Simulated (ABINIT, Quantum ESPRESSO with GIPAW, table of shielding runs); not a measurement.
# Shieldings in Li2Se in space group Fm-3m from a nuclear dipole's orbital moment, part 2 of 2

Aim: the absolute shielding of each site of Li2Se in space group Fm-3m by linear response (GIPAW) and by the converse method, at several levels.

ABINIT 10.8.3 and Quantum ESPRESSO with GIPAW.

So far: Set-up; GIPAW: ground state; GIPAW: response.

## 4. Converse method: dipole on Se1; PBE, zora 0, 18 Ha, 3×3×3 (4 shifts)

Level of this step: DFT, PBE, plane-wave PAW (JTH 2.0), scalar-relativistic datasets, non-relativistic dipole terms (zora 0), shielding from the orbital moment that a nuclear dipole induces (ABINIT).

A nuclear dipole of one atomic unit is put on one atom. The ground state with the dipole is followed by the k-derivatives of the wave functions, and the induced orbital moment, with its sign turned, is the shielding tensor applied to the dipole's direction; the site's symmetry gives the rest. The dipole breaks time reversal, so the whole zone is sampled. JTH 2.0 datasets hold the cores' Lamb term.

Input file run.abi:

```
ndtset 2
acell 3*1.0 Angstrom
rprim
  0.00000000 3.00250000 3.00250000
  3.00250000 0.00000000 3.00250000
  3.00250000 3.00250000 0.00000000
natom 3
ntypat 2
znucl 34 3
typat 1 2 2
xred
  0.00000000 0.00000000 0.00000000
  0.75000000 0.75000000 0.75000000
  0.25000000 0.25000000 0.25000000
pseudos "Se_PBE_JTH.xml, Li_PBE_JTH.xml"
ecut 18
pawecutdg 36
pawovlp -1
kptopt 3
ngkpt 3 3 3
nshiftk 4
shiftk 0.5 0.5 0.5  0.5 0 0  0 0.5 0  0 0 0.5
nband 6
occopt 1
nsym 1
symmorphi 0
istwfk *1
chkprim 0
chksymbreak 0
chksymtnons 0
optforces 0
optstress 0
pawcpxocc 2
usexcnhat 0
paral_atom 0
paral_kgb 0
prtden 0
prteig 0
prtebands 0
prtgsr 0
natnd 1
iatnd 1
atndlist 1 0 0
tolvrs1 1d-14
nstep1 50
rfddk2 1
rfdir2 1 1 1
iscf2 -3
getwfk2 -1
orbmag2 2
tolwfr2 1d-18
nstep2 30
prtwf2 0
```

The run is started by

```console
$ abinit run.abi > log
```

Numbers of over 12 decimals in the logs are rounded to 6 here.

What it wrote:

```text
DATASET    1 : space group P1 (#  1); Bravais aP (primitive triclinic)
[...]
Values of the parameters that define the memory need for DATASET  1.
     intxc =       0    ionmov =       0      iscf =      17    lmnmax =       9
     lnmax =       5     mgfft =      32  mpssoang =       2    mqgrid =    3001
     natom =       3  nloc_mem =       2    nspden =       1   nspinor =       1
    nsppol =       1      nsym =       1    n1xccc =       1    ntypat =       2
    occopt =       1   xclevel =       2
       mpw =        1350          nfft =       32768          nkpt =         108
 PAW method is used; the additional fine FFT grid is defined by:
   mgfftf=        45    nfftf =     91125
[...]
DATASET    2 : space group P1 (#  1); Bravais aP (primitive triclinic)
[...]
Values of the parameters that define the memory need for DATASET  2 (RF).
     intxc =       0      iscf =      -3    lmnmax =       9     lnmax =       5
     mgfft =      32  mpssoang =       2    mqgrid =    3001     natom =       3
  nloc_mem =       2    nspden =       1   nspinor =       1    nsppol =       1
      nsym =       1    n1xccc =       1    ntypat =       2    occopt =       1
   xclevel =       2
      nfft =       32768          nkpt =         108
[...]
acell      1.8897261259E+00  1.8897261259E+00  1.8897261259E+00 Bohr
              amu      7.89600000E+01  6.94100000E+00
         atndlist      1.0000000000E+00  0.0000000000E+00  0.0000000000E+00
[...]
ecut      1.80000000E+01 Hartree
           getwfk1          0
           getwfk2         -1
            iatnd        1    0    0
             iscf1         17
             iscf2         -3
     [istwfk list left out]
              ixc     -101130
           jdtset        1    2
     [kpt list left out]
           kptopt           3
         kptrlatt        3   -3    3     -3    3    3     -3   -3    3
[...]
natnd           1
            natom           3
            nband           6
           ndtset           2
            ngfft          32      32      32
          ngfftdg          45      45      45
             nkpt         108
            nstep1         50
            nstep2         30
             nsym           1
           ntypat           2
        nucdipmom      1.0000000000E+00  0.0000000000E+00  0.0000000000E+00
[...]
occ      2.000000  2.000000  2.000000  2.000000  2.000000  2.000000
[...]
optforces           0
        optstress           0
           orbmag1          0
           orbmag2          2
        pawcpxocc           2
        pawecutdg      3.60000000E+01 Hartree
          pawovlp     -1.0000000000E+00
[...]
rfddk1          0
            rfddk2          1
            rprim      0.0000000000E+00  3.0025000000E+00  3.0025000000E+00
[...]
shiftk      5.00000000E-01  5.00000000E-01  5.00000000E-01
          spgroup           1
        symmorphi           0
           tolvrs1     1.00000000E-14
           tolvrs2     0.00000000E+00
           tolwfr1     0.00000000E+00
           tolwfr2     1.00000000E-18
            typat      1  2  2
        usexcnhat           0
           useylm           1
     [wtk list left out]
[...]
xred      0.0000000000E+00  0.0000000000E+00  0.0000000000E+00
[...]
znucl       34.00000    3.00000
[...]
dimensions: {natom: 3, nkpt: 108, mband: 6, nsppol: 1, nspinor: 1, nspden: 1, mpw: 1350, }
cutoff_energies: {ecut:  18.0, pawecutdg:  36.0, }
electrons: {nelect:   1.20000000E+01, charge:   0.00000000E+00, occopt:   1.00000000E+00, tsmear:   1.00000000E-02, }
[...]
Unit cell volume ucvol=  3.6532185E+02 bohr^3
[...]
Coarse grid specifications (used for wave-functions):
[...]
Fine grid specifications (used for densities):
[...]
5.11690552E+02                                ecore*ucvol(ha*bohr**3)
[...]
solver: {iscf: 17, nstep: 50, nline: 4, wfoptalg: 10, }
tolerances: {tolvrs: 1.00E-14, }
[...]
ETOT  1  -24.595338245649    -2.460E+01 9.040E-01 9.852E-01
 ETOT  2  -24.763080995346    -1.677E-01 6.845E-02 5.738E-01
 ETOT  3  -24.759847812361     3.233E-03 6.719E-05 1.744E-01
 ETOT  4  -24.759582184209     2.656E-04 4.735E-06 2.882E-02
 ETOT  5  -24.759765137428    -1.830E-04 8.417E-07 1.424E-03
 ETOT  6  -24.759796804009    -3.167E-05 1.232E-07 5.252E-05
 ETOT  7  -24.759798719358    -1.915E-06 9.540E-09 1.589E-05
 ETOT  8  -24.759798810315    -9.096E-08 5.129E-10 4.845E-07
 ETOT  9  -24.759798813280    -2.965E-09 5.088E-11 8.423E-09
 ETOT 10  -24.759798813420    -1.403E-10 1.267E-12 8.206E-10
 ETOT 11  -24.759798813418     2.313E-12 5.046E-14 5.906E-11
 ETOT 12  -24.759798813419    -6.040E-13 8.469E-15 4.375E-12
 ETOT 13  -24.759798813418     1.528E-13 4.658E-16 9.953E-13
 ETOT 14  -24.759798813418    -7.461E-14 4.445E-16 1.048E-13
 ETOT 15  -24.759798813419    -9.592E-14 5.937E-18 2.171E-14
 ETOT 16  -24.759798813418     2.132E-13 2.527E-17 3.294E-15

[...]
f-sum rule ratio=    8.6787013511E-01
 Expectation of eigenvalue derivatives (hartree) for nkpt= 108  k points:
  (in case of degenerate eigenvalues, averaged derivative)
 [levels by k-point left out]

 Nine components of 2nd-order total energy (hartree) are
 1,2,3: 0th-order hamiltonian combined with 1st-order wavefunctions
     kin0=   1.77701115E+01 eigvalue=   3.36334052E+00  local=  -1.11850434E+01  nclr dpl0=  -1.64298445E-07
 4,5,6: 1st-order hamiltonian combined with 1st and 0th-order wfs
     kin1=  -1.91568112E+01  Hartree=   0.00000000E+00     xc=   0.00000000E+00  nclr dpl1=   2.38632956E-10
 7,8,9: eventually, occupation + non-local contributions
    edocc=   0.00000000E+00     enl0=   5.05579721E-01   enl1=  -1.80478261E+00
 10: eventually, PAW "on-site" Hxc contribution: epaw1=   0.00000000E+00
 1-10 gives the relaxation energy (to be shifted if some occ is /=2.0)
   erelax=  -1.05076056E+01
 11 Contribution from 1st-order change of wavefunctions overlap
 eovl1 =  -2.68086844E-02
  No Ewald or frozen-wf contrib.: the relaxation energy is the total one
 2DEtotal=   -0.1050760558E+02 Ha. Also 2DEtotal=   -0.285926514076E+03 eV
    (  non-var. 2DEtotal :   -1.0507605584E+01 Ha)
[...]
symkpt : not enough symmetry to change the number of k points.

 Initialisation of the first-order wave-functions :
  ireadwf=   0
[...]
solver: {iscf: -3, nstep: 30, nline: 4, wfoptalg: 10, }
tolerances: {tolwfr: 1.00E-18, }
[...]
At SCF step   11   max residual=  9.91E-19 < tolwfr=  1.00E-18 =>converged.
[...]
----iterations are completed or convergence reached----
[...]
f-sum rule ratio=    8.6787013508E-01
 Expectation of eigenvalue derivatives (hartree) for nkpt= 108  k points:
  (in case of degenerate eigenvalues, averaged derivative)
 [levels by k-point left out]

 Nine components of 2nd-order total energy (hartree) are
 1,2,3: 0th-order hamiltonian combined with 1st-order wavefunctions
     kin0=   1.77701115E+01 eigvalue=   3.36334052E+00  local=  -1.11850434E+01  nclr dpl0=  -1.64298445E-07
 4,5,6: 1st-order hamiltonian combined with 1st and 0th-order wfs
     kin1=  -1.91568112E+01  Hartree=   0.00000000E+00     xc=   0.00000000E+00  nclr dpl1=   2.38632810E-10
 7,8,9: eventually, occupation + non-local contributions
    edocc=   0.00000000E+00     enl0=   5.05579721E-01   enl1=  -1.80478261E+00
 10: eventually, PAW "on-site" Hxc contribution: epaw1=   0.00000000E+00
 1-10 gives the relaxation energy (to be shifted if some occ is /=2.0)
   erelax=  -1.05076056E+01
 11 Contribution from 1st-order change of wavefunctions overlap
 eovl1 =  -2.68086844E-02
  No Ewald or frozen-wf contrib.: the relaxation energy is the total one
 2DEtotal=   -0.1050760558E+02 Ha. Also 2DEtotal=   -0.285926514067E+03 eV
    (  non-var. 2DEtotal :   -1.0507605584E+01 Ha)
[...]
symkpt : not enough symmetry to change the number of k points.

 Initialisation of the first-order wave-functions :
  ireadwf=   0
[...]
solver: {iscf: -3, nstep: 30, nline: 4, wfoptalg: 10, }
tolerances: {tolwfr: 1.00E-18, }
[...]
ETOT  2  -10.507583025668     -9.695E-03 1.720E-04 0.000E+00
 ETOT  3  -10.507605482508     -2.246E-05 2.393E-07 0.000E+00
 ETOT  4  -10.507605581812     -9.930E-08 2.280E-09 0.000E+00
 ETOT  5  -10.507605582717     -9.045E-10 9.473E-11 0.000E+00
 ETOT  6  -10.507605582733     -1.600E-11 1.532E-12 0.000E+00
 ETOT  7  -10.507605582733     -3.908E-13 5.534E-14 0.000E+00
 ETOT  8  -10.507605582733      4.619E-14 1.653E-15 0.000E+00
 ETOT  9  -10.507605582733     -3.020E-14 5.007E-17 0.000E+00
 ETOT 10  -10.507605582733      3.553E-15 1.805E-18 0.000E+00
 ETOT 11  -10.507605582733      7.105E-15 9.907E-19 0.000E+00

 At SCF step   11   max residual=  9.91E-19 < tolwfr=  1.00E-18 =>converged.
[...]
----iterations are completed or convergence reached----
[...]
f-sum rule ratio=    8.6787013499E-01
 Expectation of eigenvalue derivatives (hartree) for nkpt= 108  k points:
  (in case of degenerate eigenvalues, averaged derivative)
 [levels by k-point left out]

 Nine components of 2nd-order total energy (hartree) are
 1,2,3: 0th-order hamiltonian combined with 1st-order wavefunctions
     kin0=   1.77701115E+01 eigvalue=   3.36334052E+00  local=  -1.11850434E+01  nclr dpl0=  -1.64298446E-07
 4,5,6: 1st-order hamiltonian combined with 1st and 0th-order wfs
     kin1=  -1.91568112E+01  Hartree=   0.00000000E+00     xc=   0.00000000E+00  nclr dpl1=   2.38633205E-10
 7,8,9: eventually, occupation + non-local contributions
    edocc=   0.00000000E+00     enl0=   5.05579721E-01   enl1=  -1.80478261E+00
 10: eventually, PAW "on-site" Hxc contribution: epaw1=   0.00000000E+00
 1-10 gives the relaxation energy (to be shifted if some occ is /=2.0)
   erelax=  -1.05076056E+01
 11 Contribution from 1st-order change of wavefunctions overlap
 eovl1 =  -2.68086844E-02
  No Ewald or frozen-wf contrib.: the relaxation energy is the total one
 2DEtotal=   -0.1050760558E+02 Ha. Also 2DEtotal=   -0.285926514032E+03 eV
    (  non-var. 2DEtotal :   -1.0507605582E+01 Ha)
[...]
Orbital magnetic moment computed with DFPT derivative wavefunctions

 Orbital magnetic moment, Cartesian directions :
 -2.44650322E-03  5.94782707E-10 -6.98517274E-11

 Chern vector, Cartesian directions :
 -8.00165413E-07 -1.33296618E-13 -1.75543267E-12

 Orbital magnetic moment, term-by-term breakdown :
     rho(1) CC :  -1.33893993E-04  3.36131645E-10 -1.22472648E-11
    rho(1) VV1 :  -7.04923601E-05 -1.67706096E-13  1.93672264E-13
    rho(1) VV2 :   6.67621670E-07  6.91555575E-14 -1.43653559E-13
     rho(0) NL :   1.06992992E-03  2.42540615E-10 -9.35647927E-11
   <L_R> terms :  -3.27232799E-04  1.62087878E-11  3.59099849E-11
 <A0.An> terms :   5.99678289E-06  2.10822100E-16  3.26418726E-16
    Lamb terms :  -2.99147839E-03  0.00000000E+00  0.00000000E+00
 Chern vector, term-by-term breakdown :
  Ch CC :  -1.00429112E-06 -1.49276333E-13 -1.73615532E-12
 Ch vv1 :   2.04125709E-07  1.59797154E-14 -1.92773453E-14
 Ch vv2 :  -3.97046694E-23  8.09932515E-23 -1.31161040E-22
[...]
---- first-order wavefunction calculations are completed ----

 respfn : d/dk was computed, but no 2DTE, so no DDB output.

== END DATASET(S) ==

[key lines of the parts left out:]
Total energy DC (eV): -6.65392803862825E+04
```

Along the dipole the shielding is 2446.5 ppm. The Chern vector, which should vanish, has length 8.0e-07. In mesh series on salts like this, lengths over 2.5e-7 went with errors from several ppm on light ions to many hundreds on heavy ones, so the run counts as not converged.

## 5. Converse method: dipole on Se1; PBE, zora 3, 18 Ha, 3×3×3 (4 shifts)

Against a zora 0 run on the same mesh, two-component wave functions with spin-orbit coupling and the ZORA dipole terms are switched on, to see what they add.

run.abi: that of step 4 with these lines changed.

```diff
@@ -22,4 +22,6 @@
 shiftk 0.5 0.5 0.5  0.5 0 0  0 0.5 0  0 0 0.5
-nband 6
+nband 12
 occopt 1
+zora 3
+nspinor 2
 nsym 1
```

The run is started by

```console
$ abinit run.abi > log
```

What it wrote:

```text
[... set-up and SCF cycles left out ...]

 Orbital magnetic moment computed with DFPT derivative wavefunctions

 Orbital magnetic moment, Cartesian directions :
 -2.49618650E-03 -6.25877443E-10 -2.61284385E-10

 Chern vector, Cartesian directions :
 -4.48143824E-07  3.41421817E-12  8.92841930E-12

 Orbital magnetic moment, term-by-term breakdown :
     rho(1) CC :  -8.24886271E-05 -6.90059875E-10 -6.42947033E-11
    rho(1) VV1 :  -5.52897926E-05 -9.72515280E-13  8.59616598E-13
    rho(1) VV2 :   4.98859279E-07  7.59964987E-15 -4.73071384E-14
     rho(0) NL :   9.51487483E-04  8.17005400E-11 -2.53353727E-10
   <L_R> terms :  -3.24916907E-04 -1.65530016E-11  5.55512493E-11
 <A0.An> terms :   6.00087752E-06 -1.90454079E-16  4.86053251E-16
    Lamb terms :  -2.99147839E-03  0.00000000E+00  0.00000000E+00
 Chern vector, term-by-term breakdown :
  Ch CC :  -5.46245621E-07  3.35582263E-12  8.93995250E-12
 Ch vv1 :   9.81017970E-08  5.83955342E-14 -1.15331995E-14
 Ch vv2 :   1.32348898E-23 -2.65605712E-23  1.87402984E-23
[...]
---- first-order wavefunction calculations are completed ----

 respfn : d/dk was computed, but no 2DTE, so no DDB output.

== END DATASET(S) ==
```

Along the dipole the shielding is 2496.2 ppm. The Chern vector, which should vanish, has length 4.5e-07. In mesh series on salts like this, lengths over 2.5e-7 went with errors from several ppm on light ions to many hundreds on heavy ones, so the run counts as not converged.

## 6. Converse method: dipole on Se1; LDA, zora 0, 18 Ha, 3×3×3 (4 shifts)

Against the PBE run at zora 0 on the same mesh, the functional is changed.

run.abi: that of step 5 with these lines changed.

```diff
@@ -14,3 +14,3 @@
   0.25000000 0.25000000 0.25000000
-pseudos "Se_PBE_JTH.xml, Li_PBE_JTH.xml"
+pseudos "Se_LDA_JTH.xml, Li_LDA_JTH.xml"
 ecut 18
@@ -22,6 +22,4 @@
 shiftk 0.5 0.5 0.5  0.5 0 0  0 0.5 0  0 0 0.5
-nband 12
+nband 6
 occopt 1
-zora 3
-nspinor 2
 nsym 1
```

The run is started by

```console
$ abinit run.abi > log
```

What it wrote:

```text
[... set-up and SCF cycles left out ...]

 Orbital magnetic moment computed with DFPT derivative wavefunctions

 Orbital magnetic moment, Cartesian directions :
 -2.38739423E-03  1.64960601E-10 -1.00643803E-11

 Chern vector, Cartesian directions :
 -1.02681663E-06 -3.18939026E-12  1.22227291E-12

 Orbital magnetic moment, term-by-term breakdown :
     rho(1) CC :  -1.11605986E-04  6.44391707E-11  2.01872050E-11
    rho(1) VV1 :  -8.22830323E-05  5.86611563E-14 -2.47266456E-14
    rho(1) VV2 :   8.08093958E-07  3.06168532E-14 -1.11125900E-13
     rho(0) NL :   1.13577222E-03  1.63800528E-11 -2.77909431E-11
   <L_R> terms :  -3.47324975E-04  8.40516946E-11 -2.32445124E-12
 <A0.An> terms :   6.02712948E-06  4.05322929E-16 -3.38421077E-16
    Lamb terms :  -2.98878768E-03  0.00000000E+00  0.00000000E+00
 Chern vector, term-by-term breakdown :
  Ch CC :  -1.31829544E-06 -3.19126247E-12  1.22245258E-12
 Ch vv1 :   2.91478808E-07  1.87220117E-15 -1.79669659E-16
 Ch vv2 :  -4.03664139E-21  1.65740502E-21 -1.59417885E-21
[...]
---- first-order wavefunction calculations are completed ----

 respfn : d/dk was computed, but no 2DTE, so no DDB output.

== END DATASET(S) ==
```

Along the dipole the shielding is 2387.4 ppm. The Chern vector, which should vanish, has length 1.0e-06. In mesh series on salts like this, lengths over 2.5e-7 went with errors from several ppm on light ions to many hundreds on heavy ones, so the run counts as not converged.

## 7. All levels side by side

The runs with the dipole on the other atom differ from those above in iatnd alone.

```tsv
level	dipole on	shielding along it (ppm)	Chern vector
PBE, zora 0, 18 Ha, 3×3×3 (4 shifts)	Se1	2446.5	8.0e-07
PBE, zora 0, 18 Ha, 3×3×3 (4 shifts)	Li2	77.6	3.7e-09
PBE, zora 3, 18 Ha, 3×3×3 (4 shifts)	Se1	2496.2	4.5e-07
PBE, zora 3, 18 Ha, 3×3×3 (4 shifts)	Li2	78.4	5.8e-09
LDA, zora 0, 18 Ha, 3×3×3 (4 shifts)	Se1	2387.4	1.0e-06
LDA, zora 0, 18 Ha, 3×3×3 (4 shifts)	Li2	75.9	4.6e-09
```

Isotropic shieldings in ppm, all without the macroscopic shape term. Core time is summed over the runs of a row, on shared hosts.

```tsv
method	functional	relativity	cutoff	mesh	core time	σ Se1	σ Li2
GIPAW (in doubt)	PBE	scalar	65 Ry	5×5×5	3.2 min	2369.2	76.5
converse (too coarse for a site)	PBE	zora 0	18 Ha	3×3×3, 4 shifts	-	2446.5	77.6
converse (too coarse for a site)	PBE	zora 3	18 Ha	3×3×3, 4 shifts	-	2496.2	78.4
converse (too coarse for a site)	LDA	zora 0	18 Ha	3×3×3, 4 shifts	-	2387.4	75.9
```

## 8. Outcome

```yaml
sigma_iso_of_77se_se1_gipaw_in_doubt: 2369.2 ppm
sigma_iso_of_77se_se1_converse_zora_0_not_converged: 2446.5 ppm
sigma_iso_of_7li_li2_gipaw_in_doubt: 76.5 ppm
sigma_iso_of_7li_li2_converse_zora_0: 77.6 ppm
```

On the one mesh run at this cutoff the Chern vector is over 2.5e-7 for the dipole on Se1, so the converse value there is not converged with mesh or cutoff. The converse values lie +77.3 ppm (Se1) and +1.1 ppm (Li2) from GIPAW's, which are in doubt themselves. The two sets of PAW files freeze different cores on Se1 (2631 against 2991 ppm), so valence and core share the total differently. GIPAW's own mesh and cutoff were not varied. Going from zora 0 to zora 3 on the same mesh moves Se1 by +49.7 ppm and Li2 by +0.8 ppm. These runs aren't converged for every site and their mesh errors needn't cancel. That step holds the scalar ZORA dipole terms as well as spin-orbit coupling, for the valence alone: the frozen cores keep their Lamb term, so their own relativistic and spin response is missing. The spin response has no exchange-correlation kernel (nspden 1). LDA in place of PBE moves Se1 by -59.1 ppm and Li2 by -1.7 ppm. The mesh is too coarse for a site at least, so part of that may be mesh error. The GIPAW run fails our soundness test (its mesh may be too coarse for these ions, by the f-sum rule or their weight), so its values are no yardstick here and agreement or difference proves little. This build of gipaw.x prints that it isn't audited and that its numbers are no references by themselves. Atoms are fixed at the given structure, with no thermal motion. The shape term of a sphere, left out, would add about 11 ppm to every shielding, by GIPAW's valence susceptibility.

[Banner, clock, file and dataset-listing lines were taken out of the logs.]

[Logs are printed without paths, hosts, clocks, repeated set-up lines and the standing remarks that a program may print on its own settings, such as how far it seeks lower states.]

[Hosts, paths, dates, database ids (printed as entryN), source tags and the programs' standing remarks are cut or masked in the printed files.]

[This study's Quantum ESPRESSO runs used a patched development version (8.0dev).]
